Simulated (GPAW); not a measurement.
**CaF2 (Fluorite): optical spectrum from first principles**

Aim: the dielectric function of CaF2 (Fluorite), and the optical constants that follow from it.

Program: GPAW 26.7.0. Level of theory: DFT, PBE, plane-wave PAW (GPAW data sets), scalar-relativistic, RPA, optical limit. Results are calculated unless marked as measured.

## 1. Set-up

It takes space group Fm-3m (No. 225, cubic). Conventional cell: a = 5.462 Å, b = 5.462 Å, c = 5.462 Å, α = 90.00°, β = 90.00°, γ = 90.00°. Ca has 8 F at 2.37 Å nearest. Nearest to F lie 4 Ca at 2.37 Å. Farther neighbours and most contacts between anions are not listed.

Coordinates:

```cif
data_structure
_symmetry_space_group_name_H-M 'P 1'
_symmetry_Int_Tables_number 1
_cell_length_a 3.8622
_cell_length_b 3.8622
_cell_length_c 3.8622
_cell_angle_alpha 60.000
_cell_angle_beta 60.000
_cell_angle_gamma 60.000
_cell_volume 40.74
loop_
_atom_site_label
_atom_site_type_symbol
_atom_site_fract_x
_atom_site_fract_y
_atom_site_fract_z
_atom_site_occupancy
Ca1 Ca 0.00000 0.00000 0.00000 1
F2 F 0.75000 0.75000 0.75000 1
F3 F 0.25000 0.25000 0.25000 1
```

## 2. Dielectric function, RPA

Transitions between filled and empty bands, summed over the zone, give the optical response, so mesh, band count and broadening shape it.

The induced potential is part of this response.

The input, df.py:

```python
from gpaw.response.df import DielectricFunction

df = DielectricFunction('full.gpw', frequencies={'type': 'nonlinear', 'domega0': 0.03, 'omega2': 8},
                        ecut=50,
                        eta=0.15,
                        nbands=33,
                        txt='df.txt')
for direction in ['x']:
    df.get_dielectric_function(xc='RPA', direction=direction, filename=f'df_{direction}.csv')
```

Launch:

```sh
OMP_NUM_THREADS=1 python df.py
```

Numbers of over 12 decimals in the logs are rounded to 6 here.

What it wrote:

```text
Using integrator: PointIntegrator
NonLinearFrequencyDescriptor(from 0.000 to 72.254 eV, 509 points)
Nonperiodic BCs:  [False False False]
Using integrator: PointIntegrator
NonLinearFrequencyDescriptor(from 0.000 to 72.254 eV, 509 points)
Nonperiodic BCs:  [False False False]

Calculating chi0 body with:
    Ground state adapter containing:
    Number of spins: 1
    Number of kpoints: 729
    Number of irreducible kpoints: 35
    Number of completely occupied states: 12
    Number of partially occupied states: 12

    Linear response parametrization:
    q_c: [0.0, 0.0, 0.0]
    Number of frequency points: 509
    Planewave cutoff: 50.0
    Number of bands: 33
    Number of planewaves: 27
    Broadening (eta): 0.15

Integrating chi0 body.

Symmetries of q_c:
    Direct symmetries (Uq -> q): 48
    Indirect symmetries (TUq -> q): 0
In total 48 allowed symmetries.

35 groups of equivalent kpoints. 95.198903% reduction.

Integral kind: spectral function

Calculating chi0 optical extensions with:
    Ground state adapter containing:
    Number of spins: 1
    Number of kpoints: 729
    Number of irreducible kpoints: 35
    Number of completely occupied states: 12
    Number of partially occupied states: 12

    Linear response parametrization:
    Number of frequency points: 509
    Planewave cutoff: 50.0
    Number of bands: 33
    Number of planewaves: 27
    Broadening (eta): 0.15
Integrating chi0 head and wings.

Symmetries of q_c:
    Direct symmetries (Uq -> q): 48
    Indirect symmetries (TUq -> q): 0
In total 48 allowed symmetries.

35 groups of equivalent kpoints. 95.198903% reduction.

Integral kind: spectral function wings
```

It took 4.8 s on 1 thread of Intel Xeon Platinum 8375C at 2.90GHz (Ice Lake), shared host; peak memory 0.22 GiB.

Read-outs, printed or worked out from the files:

* electronic dielectric constant ε∞, mean over x, y and z (by symmetry where fewer were run): 2.176

Some rows of df_x.csv (energy; Re and Im without local fields; Re and Im with them):

```text
0.000000, 2.279293, 0.000000, 2.175778, 0.000000
0.429336, 2.280715, 0.000996, 2.177112, 0.000934
0.878195, 2.285271, 0.002057, 2.181386, 0.001930
1.347938, 2.293505, 0.003216, 2.189111, 0.003017
1.840057, 2.306146, 0.004514, 2.200973, 0.004236
2.356191, 2.324190, 0.006011, 2.217913, 0.005645
2.898142, 2.349036, 0.007800, 2.241250, 0.007328
3.467895, 2.382712, 0.010021, 2.272902, 0.009423
4.067647, 2.428282, 0.012917, 2.315768, 0.012156
4.699832, 2.490632, 0.016920, 2.374482, 0.015943
5.367152, 2.578193, 0.022921, 2.457048, 0.021630
6.072622, 2.707321, 0.033093, 2.579040, 0.031303
6.819608, 2.917606, 0.055349, 2.778385, 0.052624
7.611886, 3.328227, 0.192451, 3.169602, 0.187007
8.453705, 3.763179, 0.589394, 3.563153, 0.570025
9.349861, 4.856552, 1.525447, 4.522170, 1.365134
10.305790, 2.538246, 4.102184, 2.617763, 3.937703
11.327680, 0.408816, 2.755603, 0.324396, 2.697250
12.422601, -0.370111, 1.699781, -0.398043, 1.720654
13.598673, 0.567664, 0.415238, 0.463035, 0.416341
```

Sum at mesh points, not converged in k; values under the direct gap are tails of Lorentzian lines. Im ε, E ∥ x against photon energy; read off at these points:

photon energy (eV), Im ε, E ∥ x and a bar:
```
     0.00       0.00 
     0.50       0.00 
     1.00       0.00 
     1.50       0.00 
     2.00       0.00 
     2.50       0.01 
     3.00       0.01 
     3.50       0.01 
     4.00       0.01 
     4.50       0.01 
     5.00       0.02 
     5.50       0.02 
     6.00       0.03 
     6.50       0.04 
     7.00       0.06 
     7.50       0.15 #
     8.00       0.47 ###
     8.50       0.64 ####
     9.00       0.73 #####
     9.50       1.84 #############
    10.00       3.76 ##########################
    10.50       4.26 #############################
    10.66       4.35 ##############################
    11.00       3.33 #######################
    11.50       2.51 #################
    12.00       2.05 ##############
    12.50       1.48 ##########
    13.00       0.74 #####
    13.50       0.49 ###
```

Sum at mesh points, not converged in k. Reflectivity at normal incidence, E ∥ x against photon energy; read off at these points:

| photon energy (eV) | reflectivity at normal incidence, E ∥ x (%) |
| --- | --- |
| 0.000 | 3.68 |
| 0.250 | 3.69 |
| 0.500 | 3.69 |
| 0.750 | 3.70 |
| 1.000 | 3.71 |
| 1.250 | 3.73 |
| 1.500 | 3.75 |
| 1.750 | 3.78 |
| 2.000 | 3.81 |
| 2.250 | 3.85 |
| 2.500 | 3.89 |
| 2.750 | 3.93 |
| 3.000 | 3.98 |
| 3.250 | 4.04 |
| 3.500 | 4.11 |
| 3.750 | 4.18 |
| 4.000 | 4.26 |
| 4.250 | 4.35 |
| 4.500 | 4.45 |
| 4.750 | 4.56 |
| 5.000 | 4.68 |
| 5.250 | 4.82 |
| 5.500 | 4.97 |
| 5.750 | 5.15 |
| 6.000 | 5.35 |
| 6.250 | 5.57 |
| 6.500 | 5.84 |
| 6.750 | 6.16 |
| 7.000 | 6.54 |
| 7.250 | 7.04 |
| 7.500 | 7.64 |
| 7.750 | 8.44 |
| 8.000 | 8.26 |
| 8.250 | 8.94 |
| 8.500 | 9.96 |
| 8.750 | 9.88 |
| 9.000 | 10.9 |
| 9.250 | 13.2 |
| 9.500 | 15.3 |
| 9.750 | 17.8 |
| 10.000 | 19.7 |
| 10.250 | 20.3 |
| 10.500 | 21.5 |
| 10.750 | 24.0 |
| 10.808 | 24.1 |
| 11.000 | 22.9 |
| 11.250 | 20.6 |
| 11.500 | 19.6 |
| 11.750 | 18.9 |
| 12.000 | 17.1 |
| 12.250 | 21.0 |
| 12.500 | 26.2 |
| 12.750 | 22.1 |
| 13.000 | 15.9 |
| 13.250 | 9.07 |
| 13.500 | 6.24 |
| 13.750 | 2.80 |

Sum at mesh points, not converged in k; values under the direct gap are tails of Lorentzian lines. Im ε, E ∥ x against photon energy; read off at these points:

| photon energy (eV) | without local fields | with local fields |
| --- | --- | --- |
| 0.00 | 0 | 0 |
| 0.50 | 0.00116 | 0.00109 |
| 1.00 | 0.00235 | 0.00221 |
| 1.50 | 0.00361 | 0.00338 |
| 2.00 | 0.00496 | 0.00466 |
| 2.50 | 0.00646 | 0.00607 |
| 3.00 | 0.00817 | 0.00767 |
| 3.50 | 0.0102 | 0.00955 |
| 4.00 | 0.0126 | 0.0118 |
| 4.50 | 0.0155 | 0.0146 |
| 5.00 | 0.0193 | 0.0182 |
| 5.50 | 0.0244 | 0.0231 |
| 6.00 | 0.0318 | 0.0300 |
| 6.50 | 0.0433 | 0.0410 |
| 7.00 | 0.0658 | 0.0627 |
| 7.50 | 0.160 | 0.155 |
| 8.00 | 0.482 | 0.474 |
| 8.50 | 0.664 | 0.643 |
| 9.00 | 0.773 | 0.731 |
| 9.50 | 2.08 | 1.84 |
| 10.00 | 4.12 | 3.76 |
| 10.10 | 4.51 | 4.22 |
| 10.50 | 4.36 | 4.26 |
| 10.66 | 4.39 | 4.35 |
| 11.00 | 3.31 | 3.33 |
| 11.50 | 2.58 | 2.51 |
| 12.00 | 2.14 | 2.05 |
| 12.50 | 1.45 | 1.48 |
| 13.00 | 0.739 | 0.744 |
| 13.50 | 0.485 | 0.488 |

The loss function −Im 1/ε at q → 0, E ∥ x has structure finer than the step of the table below, so its rows give means over 0.5 eV, whole bins alone (the curve runs from 0 to 14.0 eV). Peaks (eV: height): 13.17: 1.59.

Sum at mesh points, not converged in k; values under the direct gap are tails of Lorentzian lines. Table of loss function −Im 1/ε at q → 0, E ∥ x by energy loss; means over each step:

| energy loss (eV) | loss function −Im 1/ε at q → 0, E ∥ x |
| --- | --- |
| 0.5 | 2.3e-4 |
| 1.0 | 4.6e-4 |
| 1.5 | 7.0e-4 |
| 2.0 | 9.6e-4 |
| 2.5 | 0.00123 |
| 3.0 | 0.00152 |
| 3.5 | 0.00185 |
| 4.0 | 0.00222 |
| 4.5 | 0.00264 |
| 5.0 | 0.00315 |
| 5.5 | 0.00377 |
| 6.0 | 0.00458 |
| 6.5 | 0.00574 |
| 7.0 | 0.00791 |
| 7.5 | 0.0162 |
| 8.0 | 0.0386 |
| 8.5 | 0.0490 |
| 9.0 | 0.0511 |
| 9.5 | 0.0743 |
| 10.0 | 0.129 |
| 10.5 | 0.189 |
| 11.0 | 0.293 |
| 11.5 | 0.397 |
| 12.0 | 0.472 |
| 12.5 | 0.678 |
| 13.0 | 1.35 |
| 13.5 | 1.14 |

Optical constants at common wavelengths, from n + ik = √ε:

| wavelength (nm) | n | k | R (%) | 1/α |
| --- | --- | --- | --- | --- |
| 1550 | 1.48 | 0.001 | 3.7 | 208 µm |
| 1064 | 1.48 | 0.001 | 3.7 | 97 µm |
| 800 | 1.48 | 0.001 | 3.8 | 54 µm |
| 633 | 1.48 | 0.002 | 3.8 | 33 µm |
| 450 | 1.49 | 0.002 | 3.9 | 16 µm |
| 308 | 1.52 | 0.004 | 4.3 | 6.2 µm |
| 193 | 1.63 | 0.012 | 5.8 | 1.3 µm |

Below the direct gap, k and the depth come from the tails of the Lorentzian lines, not from transitions.

## 3. Results

```
electronic dielectric constant ε∞, mean over x, y and z (by symmetry where fewer were run) (RPA) : 2.18
```

What this shows: At this level (PBE, RPA) CaF2 has ε∞ = 2.18 and n = 1.48 at 1550 nm. Local fields change the static value along x from 2.28 to 2.18 (-5 %). Excitons and phonon-assisted transitions are missing; PBE gaps are as a rule too small, which pulls the onset down and ε∞ up. In this version of GPAW the matrix elements of the optical limit are incomplete, which can lower ε − 1 by up to a tenth where first-row anions or d states rule, and shift it by more in d metals. The sum runs over mesh points 0.22 Å⁻¹ apart with no interpolation, so peaks are partly noise of the mesh and static values carry its error.

[Machine, clock and banner lines and Python warnings are left out of the logs.]

[Logs are printed without paths, hosts, clocks, repeated set-up lines and the standing remarks that a program may print on its own settings, such as how far it seeks lower states.]

[Hosts, paths, dates, database ids (printed as entryN), source tags and the programs' standing remarks are cut or masked in the printed files.]
